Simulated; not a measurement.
# Charge state −2 of V_Sn in SnO2 (P4_2/mnm)

Aim: the structure, spin and electronic states of V_Sn in SnO2 (P4_2/mnm) with charge −2. The model is a cell of 72 host atoms with 1 Sn taken out.

Main program and level: unnamed code; plane-wave PAW DFT, PBEsol; relaxation and single points of a defect supercell at fixed charge in a uniform background.

## Step 1: Starting point

The cell holds 71 atoms: 23 Sn and 48 O. Cell: a = 9.537 Å, b = 9.538 Å, c = 9.634 Å, α = 90.0°, β = 90.0°, γ = 90.0°. It derives from SnO2 (space group P4_2/mnm). Nearest the centre at fractional (0.500, 0.500, 0.667): O18 at 2.07 Å, O68 at 2.07 Å, O47 at 2.07 Å, O28 at 2.07 Å, O53 at 2.07 Å, O34 at 2.07 Å, Sn62 at 3.21 Å, Sn56 at 3.21 Å. The cell carries charge −2.

Screening for the image-charge correction: ε∞ = (4.60, 4.60, 4.91), ε0 = (13.48, 13.48, 10.41), from a response run on this crystal (DFPT, PBEsol) at that run's own cell.

The cell's shortest repeat is 9.5 Å.

The run is spin-polarised, with the moment locked to 2 μB.

## Step 2: Relaxation, PBEsol

Random displacements of about 0.05 Å break the site symmetry at the start, so that the relaxation can reach a distorted minimum if there is one. Forces are taken at one point at (¼, ¼, ¼). The cell holds 2 electrons more than the neutral one, with a uniform background that keeps it neutral on the whole. The moment is locked at 2 μB to get this spin state; other moments, where tried, are runs of their own.

File qm2_M2.relax/input.yaml:

```yaml
crystal:
  lattice:
    - [9.53658641, 0.0, 0.0]
    - [0.0, 9.53787139, 0.0]
    - [0.0, 0.0, 9.63413874]
  atoms:
    - { symbol: Sn, position: [0.25, 0.25, 0.16666667] }
    - { symbol: Sn, position: [0.0, 0.0, 0.0] }
    - { symbol: O, position: [0.1531256, 0.15317046, 0.0] }
    - { symbol: O, position: [0.4031256, 0.09682954, 0.16666667] }
    - { symbol: O, position: [0.0968744, 0.40317046, 0.16666667] }
    - { symbol: O, position: [0.3468744, 0.34682954, 0.0] }
    - { symbol: Sn, position: [0.25, 0.25, 0.5] }
    - { symbol: Sn, position: [0.0, 0.0, 0.33333333] }
    - { symbol: O, position: [0.1531256, 0.15317046, 0.33333333] }
    - { symbol: O, position: [0.4031256, 0.09682954, 0.5] }
    - { symbol: O, position: [0.0968744, 0.40317046, 0.5] }
    - { symbol: O, position: [0.3468744, 0.34682954, 0.33333333] }
    - { symbol: Sn, position: [0.25, 0.25, 0.83333333] }
    - { symbol: Sn, position: [0.0, 0.0, 0.66666667] }
    - { symbol: O, position: [0.1531256, 0.15317046, 0.66666667] }
    - { symbol: O, position: [0.4031256, 0.09682954, 0.83333333] }
    - { symbol: O, position: [0.0968744, 0.40317046, 0.83333333] }
    - { symbol: O, position: [0.3468744, 0.34682954, 0.66666667] }
    - { symbol: Sn, position: [0.25, 0.75, 0.16666667] }
    - { symbol: Sn, position: [0.0, 0.5, 0.0] }
    - { symbol: O, position: [0.1531256, 0.65317046, 0.0] }
    - { symbol: O, position: [0.4031256, 0.59682954, 0.16666667] }
    - { symbol: O, position: [0.0968744, 0.90317046, 0.16666667] }
    - { symbol: O, position: [0.3468744, 0.84682954, 0.0] }
    - { symbol: Sn, position: [0.25, 0.75, 0.5] }
    - { symbol: Sn, position: [0.0, 0.5, 0.33333333] }
    - { symbol: O, position: [0.1531256, 0.65317046, 0.33333333] }
    - { symbol: O, position: [0.4031256, 0.59682954, 0.5] }
    - { symbol: O, position: [0.0968744, 0.90317046, 0.5] }
    - { symbol: O, position: [0.3468744, 0.84682954, 0.33333333] }
    - { symbol: Sn, position: [0.25, 0.75, 0.83333333] }
    - { symbol: Sn, position: [0.0, 0.5, 0.66666667] }
    - { symbol: O, position: [0.1531256, 0.65317046, 0.66666667] }
    - { symbol: O, position: [0.4031256, 0.59682954, 0.83333333] }
    - { symbol: O, position: [0.0968744, 0.90317046, 0.83333333] }
    - { symbol: O, position: [0.3468744, 0.84682954, 0.66666667] }
    - { symbol: Sn, position: [0.75, 0.25, 0.16666667] }
    - { symbol: Sn, position: [0.5, 0.0, 0.0] }
    - { symbol: O, position: [0.6531256, 0.15317046, 0.0] }
    - { symbol: O, position: [0.9031256, 0.09682954, 0.16666667] }
    - { symbol: O, position: [0.5968744, 0.40317046, 0.16666667] }
    - { symbol: O, position: [0.8468744, 0.34682954, 0.0] }
    - { symbol: Sn, position: [0.75, 0.25, 0.5] }
    - { symbol: Sn, position: [0.5, 0.0, 0.33333333] }
    - { symbol: O, position: [0.6531256, 0.15317046, 0.33333333] }
    - { symbol: O, position: [0.9031256, 0.09682954, 0.5] }
    - { symbol: O, position: [0.5968744, 0.40317046, 0.5] }
    - { symbol: O, position: [0.8468744, 0.34682954, 0.33333333] }
    - { symbol: Sn, position: [0.75, 0.25, 0.83333333] }
    - { symbol: Sn, position: [0.5, 0.0, 0.66666667] }
    - { symbol: O, position: [0.6531256, 0.15317046, 0.66666667] }
    - { symbol: O, position: [0.9031256, 0.09682954, 0.83333333] }
    - { symbol: O, position: [0.5968744, 0.40317046, 0.83333333] }
    - { symbol: O, position: [0.8468744, 0.34682954, 0.66666667] }
    - { symbol: Sn, position: [0.75, 0.75, 0.16666667] }
    - { symbol: Sn, position: [0.5, 0.5, 0.0] }
    - { symbol: O, position: [0.6531256, 0.65317046, 0.0] }
    - { symbol: O, position: [0.9031256, 0.59682954, 0.16666667] }
    - { symbol: O, position: [0.5968744, 0.90317046, 0.16666667] }
    - { symbol: O, position: [0.8468744, 0.84682954, 0.0] }
    - { symbol: Sn, position: [0.75, 0.75, 0.5] }
    - { symbol: Sn, position: [0.5, 0.5, 0.33333333] }
    - { symbol: O, position: [0.6531256, 0.65317046, 0.33333333] }
    - { symbol: O, position: [0.9031256, 0.59682954, 0.5] }
    - { symbol: O, position: [0.5968744, 0.90317046, 0.5] }
    - { symbol: O, position: [0.8468744, 0.84682954, 0.33333333] }
    - { symbol: Sn, position: [0.75, 0.75, 0.83333333] }
    - { symbol: O, position: [0.6531256, 0.65317046, 0.66666667] }
    - { symbol: O, position: [0.9031256, 0.59682954, 0.83333333] }
    - { symbol: O, position: [0.5968744, 0.90317046, 0.83333333] }
    - { symbol: O, position: [0.8468744, 0.84682954, 0.66666667] }
  host:
    repeats: [2, 2, 3]
    atoms:
      - { symbol: Sn, position: [0.5, 0.5, 0.5] }
      - { symbol: Sn, position: [0.0, 0.0, 0.0] }
      - { symbol: O, position: [0.3062512, 0.30634092, 0.0] }
      - { symbol: O, position: [0.8062512, 0.19365908, 0.5] }
      - { symbol: O, position: [0.1937488, 0.80634092, 0.5] }
      - { symbol: O, position: [0.6937488, 0.69365908, 0.0] }
total_charge: -2
basis:
  ecutwfc: 420
  xc_grid: 2
hamiltonian:
  xc: pbesol
  pseudopotentials: { kind: paw, paw: { folder: soft_1 }, xc_functional: pbe }
kpoints:
  mp_grid: { grid: [1, 1, 1], shift: [0.25, 0.25, 0.25] }
magnetization:
  spin_polarized: true
  initial_magnetization: 2
  spin_locking: { lock_magnetization: hard }
scf:
  occupations: { method: fixed }
  max_iter: 80
output:
  forces: true
  charged_corrections:
    epsilon: [4.6, 4.6, 4.91]
    static_epsilon: [13.48, 13.48, 10.41]
    defect_position: [0.5, 0.5, 0.666667]
relax:
  f_tol: 0.02
  max_steps: 80
  random_displacement: { amplitude: 0.05, seed: 5452 }
checkpoint:
  write: "../qm2_M2.relax.run"
  compress: false
  write_wavefunctions: true
  write_every: 100000
```

Run with:

```sh
> dft run input.yaml --threads 4 --pin off --max-ram 15073MiB --backend cpu --events-out ev --progress --plain --runs-dir out
```

Numbers of over 12 decimals in the logs are rounded to 6 here.

Log:

```text
[... repeated set-up lines and file paths are left out, and long positions are rounded to six places ...]
Engine: dft, aarch64-unknown-linux-gnu
Pseudopotentials: kind: paw
Pseudopotential: Sn, paw, valence charge 14, recommended cutoff 420 eV (normal), soft_1/Sn.paw
Pseudopotential: O, paw, valence charge 6, recommended cutoff 420 eV (normal), soft_1/O.paw
Functional definition: PBEsol
  exchange = pbesol_x
  correlation = pbesol_c
Crystal: 71 atoms, lattice volume = 876.309 Å³
Basis set: ecut = 420 eV, 17113 PW (Γ), exchange–correlation on 128×128×144 points (8 copies of the dense FFT grid, shifted against one another)
Bands: 378, of which v1, the nominal top of the filled ones, is band 306 counted from 1 (305 counted from 0)
Symmetry: 1 space group operations
k-points: 1
Non-local potential: Sn, projectors of the file, l = 0: 2, l = 1: 2, l = 2: 2, l = 3: 1
Non-local potential: O, projectors of the file, l = 0: 2, l = 1: 2, l = 2: 1
PAW form: soft (Blöchl's): semilocal exchange-correlation on the pseudo side does not see the compensation charge
PAW frozen core: Sn, regenerated for the run's functional, and the local potential with it (the file was generated under x = pbe(κ = 0.804, μ = 0.219515), c = pbe(β = 0.066725))
PAW frozen core: O, regenerated for the run's functional, and the local potential with it (the file was generated under x = pbe(κ = 0.804, μ = 0.219515), c = pbe(β = 0.066725))
PAW one-centre angular grid: Sn, 590 points (default); XC on 64 Gauss nodes
PAW one-centre angular grid: O, 110 points (default); XC on 64 Gauss nodes
Initial density: superposition of atomic densities (chi_scale 0.1, normalization cell, long waves kept (reshape's long-wave potential 0.49 eV rms))
Starting moments: Σ|m| = 2 μB on 71 of 71 sites
Initial wavefunctions: pseudopotential atomic-orbital guess
Functional: x = pbesol(κ = 0.804, μ = 0.123457), c = pbesol(β = 0.046)
SCF iter   1: F=—  HF=-163741.234969 eV  |F-HF|=—  |Δ(HF+E_count)|=         —  Δρ=3.67e-2 (↑3.16e-2 ↓3.67e-2)  dr2=2.90e1  dr2_m=7.44e-1  M=2.000 μB ∫|m|=2.127 μB  β_m=0.30  ethr=3.10e-3  ⟨swp⟩=4.0  Hψ=2447  notcnv=0  defer=136
preconditioner: auto → Resta (q_TF=auto, 2.570 Å⁻¹)  ε∞=3.5  [insulator: Δε(μ)=0.029 eV  Ē_g=19.485 eV  n_scr=250 (ndim 8)  ℏωp=31.0 eV  f_vac=0.004  ε∞_Penn≈3.5]
spin=Collinear: Resta preconditioning applied to the charge; magnetization (m = ρ↑ − ρ↓) channel mixes plain (no charge-response kernel on spin).
SCF iter   2: F=—  HF=-163738.090313 eV  |F-HF|=—  |Δ(HF+E_count)|=    3.14e0  Δρ=2.84e-2 (↑2.21e-2 ↓2.84e-2)  dr2=1.59e1  dr2_m=7.59e-1  M=2.000 μB ∫|m|=2.149 μB  β_m=0.44  ethr=3.10e-3  ⟨swp⟩=2.0  Hψ=838  notcnv=0  defer=138
SCF iter   3: F=—  HF=-163738.633726 eV  |F-HF|=—  |Δ(HF+E_count)|=   5.43e-1  Δρ=3.34e-2 (↑1.55e-2 ↓3.34e-2)  dr2=2.16e1  dr2_m=1.31e0  M=2.000 μB ∫|m|=2.219 μB  β_m=0.42  ethr=2.59e-3  ⟨swp⟩=2.5  Hψ=1116  notcnv=0  defer=138
SCF iter   4: F=—  HF=-163737.635593 eV  |F-HF|=—  |Δ(HF+E_count)|=   9.98e-1  Δρ=2.93e-2 (↑7.77e-3 ↓2.93e-2)  dr2=1.45e1  dr2_m=1.28e0  M=2.000 μB ∫|m|=2.244 μB  β_m=0.37  ethr=2.59e-3  ⟨swp⟩=2.0  Hψ=923  notcnv=0  defer=139
SCF iter   5: F=—  HF=-163736.805285 eV  |F-HF|=—  |Δ(HF+E_count)|=   8.30e-1  Δρ=1.81e-2 (↑5.76e-3 ↓1.81e-2)  dr2=4.50e0  dr2_m=5.36e-1  M=2.000 μB ∫|m|=2.223 μB  β_m=0.35  ethr=2.36e-3  ⟨swp⟩=2.0  Hψ=844  notcnv=0  defer=140
SCF iter   6: F=—  HF=-163736.727555 eV  |F-HF|=—  |Δ(HF+E_count)|=   7.77e-2  Δρ=1.57e-2 (↑4.04e-3 ↓1.57e-2)  dr2=3.15e0  dr2_m=4.09e-1  M=2.000 μB ∫|m|=2.229 μB  β_m=0.29  ethr=7.36e-4  ⟨swp⟩=2.0  Hψ=880  notcnv=0  defer=140
SCF iter   7: F=—  HF=-163736.630475 eV  |F-HF|=—  |Δ(HF+E_count)|=   9.71e-2  Δρ=1.02e-2 (↑2.50e-3 ↓1.02e-2)  dr2=1.13e0  dr2_m=1.89e-1  M=2.000 μB ∫|m|=2.229 μB  β_m=0.32  ethr=5.15e-4  ⟨swp⟩=2.0  Hψ=650  notcnv=0  defer=140
SCF iter   8: F=—  HF=-163736.663667 eV  |F-HF|=—  |Δ(HF+E_count)|=   3.32e-2  Δρ=1.25e-2 (↑1.56e-3 ↓1.25e-2)  dr2=1.93e0  dr2_m=3.03e-1  M=2.000 μB ∫|m|=2.220 μB  β_m=0.25  ethr=1.84e-4  ⟨swp⟩=2.0  Hψ=879  notcnv=0  defer=140
SCF iter   9: F=—  HF=-163736.651078 eV  |F-HF|=—  |Δ(HF+E_count)|=   1.26e-2  Δρ=1.17e-2 (↑1.04e-3 ↓1.17e-2)  dr2=1.52e0  dr2_m=2.71e-1  M=2.000 μB ∫|m|=2.233 μB  β_m=0.17  ethr=1.84e-4  ⟨swp⟩=1.5  Hψ=723  notcnv=0  defer=134
SCF iter  10: F=—  HF=-163736.625825 eV  |F-HF|=—  |Δ(HF+E_count)|=   2.53e-2  Δρ=5.00e-3 (↑8.31e-4 ↓5.00e-3)  dr2=2.24e-1  dr2_m=4.98e-2  M=2.000 μB ∫|m|=2.243 μB  β_m=0.20  ethr=1.84e-4  ⟨swp⟩=1.5  Hψ=624  notcnv=0  defer=134
SCF iter  11: F=—  HF=-163736.628322 eV  |F-HF|=—  |Δ(HF+E_count)|=   2.50e-3  Δρ=2.81e-3 (↑5.84e-4 ↓2.81e-3)  dr2=5.65e-2  dr2_m=1.63e-2  M=2.000 μB ∫|m|=2.234 μB  β_m=0.33  ethr=3.66e-5  ⟨swp⟩=2.0  Hψ=636  notcnv=0  defer=134
SCF iter  12: F=—  HF=-163736.637824 eV  |F-HF|=—  |Δ(HF+E_count)|=   9.50e-3  Δρ=4.78e-3 (↑4.83e-4 ↓4.78e-3)  dr2=3.14e-1  dr2_m=4.31e-2  M=2.000 μB ∫|m|=2.234 μB  β_m=0.29  ethr=9.24e-6  ⟨swp⟩=2.0  Hψ=932  notcnv=0  defer=140  recentre
SCF iter  13: F=—  HF=-163736.633990 eV  |F-HF|=—  |Δ(HF+E_count)|=   3.83e-3  Δρ=2.60e-3 (↑4.52e-4 ↓2.60e-3)  dr2=8.52e-2  dr2_m=1.27e-2  M=2.000 μB ∫|m|=2.244 μB  β_m=0.26  ethr=9.24e-6  ⟨swp⟩=2.0  Hψ=924  notcnv=0  defer=140
[...]
relax step   4: F+E_penalty+E_count = -163739.03178299 eV  Δ(F+E_penalty+E_count) = -6.599e-2 eV  max|allowed force component| = 1.727e-1 eV/Å  Δτ_max = 0.1149 Å  (15 SCF iters, dr2 threshold 2.02e-5 eV, accepted)
relax step   5: F+E_penalty+E_count = -163738.94346425 eV  Δ(F+E_penalty+E_count) = +8.832e-2 eV  max|allowed force component| = 2.474e-1 eV/Å  Δτ_max = 0.2000 Å  (19 SCF iters, dr2 threshold 2.86e-6 eV, rejected (line search))
relax step   6: F+E_penalty+E_count = -163739.04187362 eV  Δ(F+E_penalty+E_count) = -1.009e-2 eV  max|allowed force component| = 6.486e-2 eV/Å  Δτ_max = 0.0373 Å  (21 SCF iters, accepted)
relax step   7: F+E_penalty+E_count = -163739.04635882 eV  Δ(F+E_penalty+E_count) = -4.485e-3 eV  max|allowed force component| = 2.899e-2 eV/Å  Δτ_max = 0.0158 Å  (15 SCF iters, dr2 threshold 4.03e-7 eV, accepted)
[...]
relax step   8: F+E_penalty+E_count = -163739.04658600 eV  Δ(F+E_penalty+E_count) = -2.272e-4 eV  max|allowed force component| = 6.012e-3 eV/Å  Δτ_max = 0.0042 Å  (13 SCF iters, accepted)
NSCF: frozen V_eff on 1 k-points
the band table was solved once a step of the walk had ended and its energy, with any forces and stress, was formed, with the checks that follow a solve (3270 applications of the Hamiltonian). They found nothing against the state; [...]
SCF converged after 13 iterations
Stability checked in part: among states of this total moment the steps that led to this state did not find it unstable. No probe was made; neither looks for a lower state of another moment (fixed_total_moment; see scf.lower_state_search)
Magnetization: 2.0000 μB (307.0000 up, 305.0000 down)
Absolute magnetization: 2.2095 μB (∫|ρ↑−ρ↓|, with the PAW one-centre terms)
Spin contamination: 0.0071 ħ² per cell (⟨S²⟩ above its minimum at these occupations)
Per-site moments (μB) at R_I (Å): [(-0.000470792, 0.847196), (-0.000113728, 0.851927), (0.00188636, 0.853327), [... 68 left out ...]
Free energy (F): -163739.046586 eV
Harris-Foulkes:  -163739.046586 eV  (|F-HF|=8.88e-9)
Internal energy: -163739.046586 eV  (E = F + TS)
E sigma→0 (E₀):  -163739.046586 eV
Fermi energy:    8.651317 (↑ 8.483887, ↓ 8.651317) eV
--- Per-component energies (eV) ---
  E_band       = -1796.941705
  E_kinetic    = 12028.230546
  E_local      = -39169.681809  (includes V_loc(G=0)·N_el)
  E_nonlocal   = 5931.897678
  E_hartree    = 17638.136921
  E_xc         = -6252.498457
  E_vxc        = -6201.404984  (∫ρ·V_xc dr)
  E_paw        = -106449.314126  (= ΣΔE_a)
  E_vpaw       = -9662.301442  (= ΣTr[D̂ρ^β])
  E_aug_tail   = 0.046014  (compensation charges beyond the density's cutoff)
  E_ewald      = -47474.108481
  E_core_change = 8.245129  (= ΣΔE_core)
  E_smearing   = -0.000000  (= −TS)
  E_closure    = 0.000000  (closes the sum)
  E_deformation_potential = -34.029357  (in the stress; not in F)
  Σ components = -163739.046586   (vs F -163739.046586, Δ=0.00e0)
--- Forces (eV/Å), atoms counted from 1 ---
  atom   1  Sn    -0.00264105    -0.00170771    -0.00455764
  atom   2  Sn     0.00092657     0.00005407     0.00211812
  [... 15 atoms left out ...]
  atom  18  O     -0.00341644     0.00238159     0.00008131
  [... 9 atoms left out ...]
  atom  28  O     -0.00562564    -0.00082725     0.00103766
  [... 5 atoms left out ...]
  atom  34  O     -0.00225010     0.00147036    -0.00159069
  [... 1 atom left out ...]
  atom  36  O     -0.00027537     0.00169319     0.00065182
  [... 10 atoms left out ...]
  atom  47  O      0.00029915    -0.00223700     0.00075909
  [... 3 atoms left out ...]
  atom  51  O     -0.00072721    -0.00062747    -0.00066458
  [... 1 atom left out ...]
  atom  53  O      0.00576215    -0.00237837    -0.00072740
  [... 2 atoms left out ...]
  atom  56  Sn    -0.00130679    -0.00074999    -0.00471756
  [... 5 atoms left out ...]
  atom  62  Sn     0.00094078     0.00027338     0.00089489
  [... 5 atoms left out ...]
  atom  68  O     -0.00062274    -0.00006135     0.00021317
  [... 3 atoms left out ...]
  max |Σ_I F_I| component: 6.56e-5 eV/Å
--- Charged-cell corrections in eV (Makov–Payne, q = -2.000 e, ε = [13.480, 13.480, 10.410]) ---
  F (periodic)     = -163739.046586  (uncorrected; the corrections below are reported, never added to it)
  E_corr1          = +0.685827  (monopole, q²α_M/2ε̄L, of the cell on which ε is isotropic)
  F Makov-Payne    = -163738.360759  (F + E_corr1; no measured alignment; for a localised charge, not one spread in a band: unchecked)
  no potential alignment in this run, which stands beside a crystal: run the host's input off dft write-host-input, and read the two finished runs by dft place-levels (neither reads a slab, a wire or a sheet, whose cell leaves a vacuum)
--- Band table (eV) ---
  k-point 0 ↑: bands = ["-12.4497", "-12.4088", "-12.3156", "-12.2963", [... 370 left out ...] "19.4389", "19.4712", "19.5544", "19.5795"]
  k-point 0 ↓: bands = ["-12.4478", "-12.4057", "-12.3124", "-12.2943", [... 370 left out ...] "19.4504", "19.4963", "19.5682", "19.5922"]
--- Relaxed structure (8 steps of the walk, 7 accepted, 0 SCFs on fresh bases) ---
  F+E_penalty+E_count = -163739.04658600 eV   max|allowed force component| = 6.012e-3 eV/Å
  atoms:
    - { symbol: Sn, position: [0.249780, 0.249087, 0.166490] }
    - { symbol: Sn, position: [0.001022, 0.000328, -0.000821] }
    [... 15 atoms left out ...]
    - { symbol: O, position: [0.347653, 0.346798, 0.664861] }
    [... 9 atoms left out ...]
    - { symbol: O, position: [0.402600, 0.605195, 0.488198] }
    [... 5 atoms left out ...]
    - { symbol: O, position: [0.395532, 0.598090, 0.844715] }
    [... 1 atom left out ...]
    - { symbol: O, position: [0.343835, 0.851442, 0.666482] }
    [... 10 atoms left out ...]
    - { symbol: O, position: [0.605777, 0.401750, 0.488198] }
    [... 3 atoms left out ...]
    - { symbol: O, position: [0.657393, 0.148307, 0.666382] }
    [... 1 atom left out ...]
    - { symbol: O, position: [0.598661, 0.394714, 0.844706] }
    [... 2 atoms left out ...]
    - { symbol: Sn, position: [0.500871, 0.500166, -0.004893] }
    [... 5 atoms left out ...]
    - { symbol: Sn, position: [0.500311, 0.499607, 0.337859] }
    [... 5 atoms left out ...]
    - { symbol: O, position: [0.653616, 0.652901, 0.668004] }
    [... 3 atoms left out ...]
```

Wall time 6.8 min (4 threads of Arm Neoverse V2, shared host); peak memory 3.6 GiB; 27 min of CPU time.

Step by step:

```
step  energy less that of the first step (eV)  largest force component (eV/Å)
   1                                   0.0000                          3.1395
   2                                  -2.0533                          0.7998
   3                                  -2.3304                          0.5577
   4                                  -2.3964                          0.1727
   5                                  -2.3081                          0.2474
   6                                  -2.4065                          0.0649
   7                                  -2.4110                          0.0290
   8                                  -2.4112                          0.0060
```

Relaxation step 5 was tried and not accepted.

The atoms that moved most (Å, from the sites as typed, ahead of the random displacement, the mean shift of all atoms taken out):

```
atom      dx      dy      dz  length
 O28  -0.011   0.081  -0.112   0.138
 O53   0.011  -0.080   0.112   0.138
 O47   0.079  -0.013  -0.112   0.137
 O34  -0.078   0.013   0.112   0.137
 O24  -0.039   0.056   0.018   0.070
 O45   0.038  -0.055  -0.019   0.070
 O27  -0.055   0.038  -0.018   0.069
 O42   0.055  -0.038   0.018   0.069
```

The largest force component ends at 0.0060 eV/Å, within the tolerance of 0.02 eV/Å. The energy fell by 2.41 eV, counted from the randomly displaced start.

The atoms nearest to the centre after the run:

```
atom  distance (Å)
 O18         2.061
 O68         2.067
 O34         2.193
 O28         2.197
 O53         2.199
 O47         2.203
Sn56         3.164
Sn62         3.168
```

[end of part 1 of 2]

[Logs are printed without paths, hosts, clocks, repeated set-up lines and the standing remarks that a program may print on its own settings, such as how far it seeks lower states.]

[Hosts, paths, dates, database ids (printed as entryN), source tags and the programs' standing remarks are cut or masked in the printed files.]

[A defect's name tells the site on which it was built; relaxed atoms can leave that site.]

[For some hosts the program warned that the k-mesh of the response run may be too coarse for force constants and the static dielectric constant; such warnings are not shown here.]
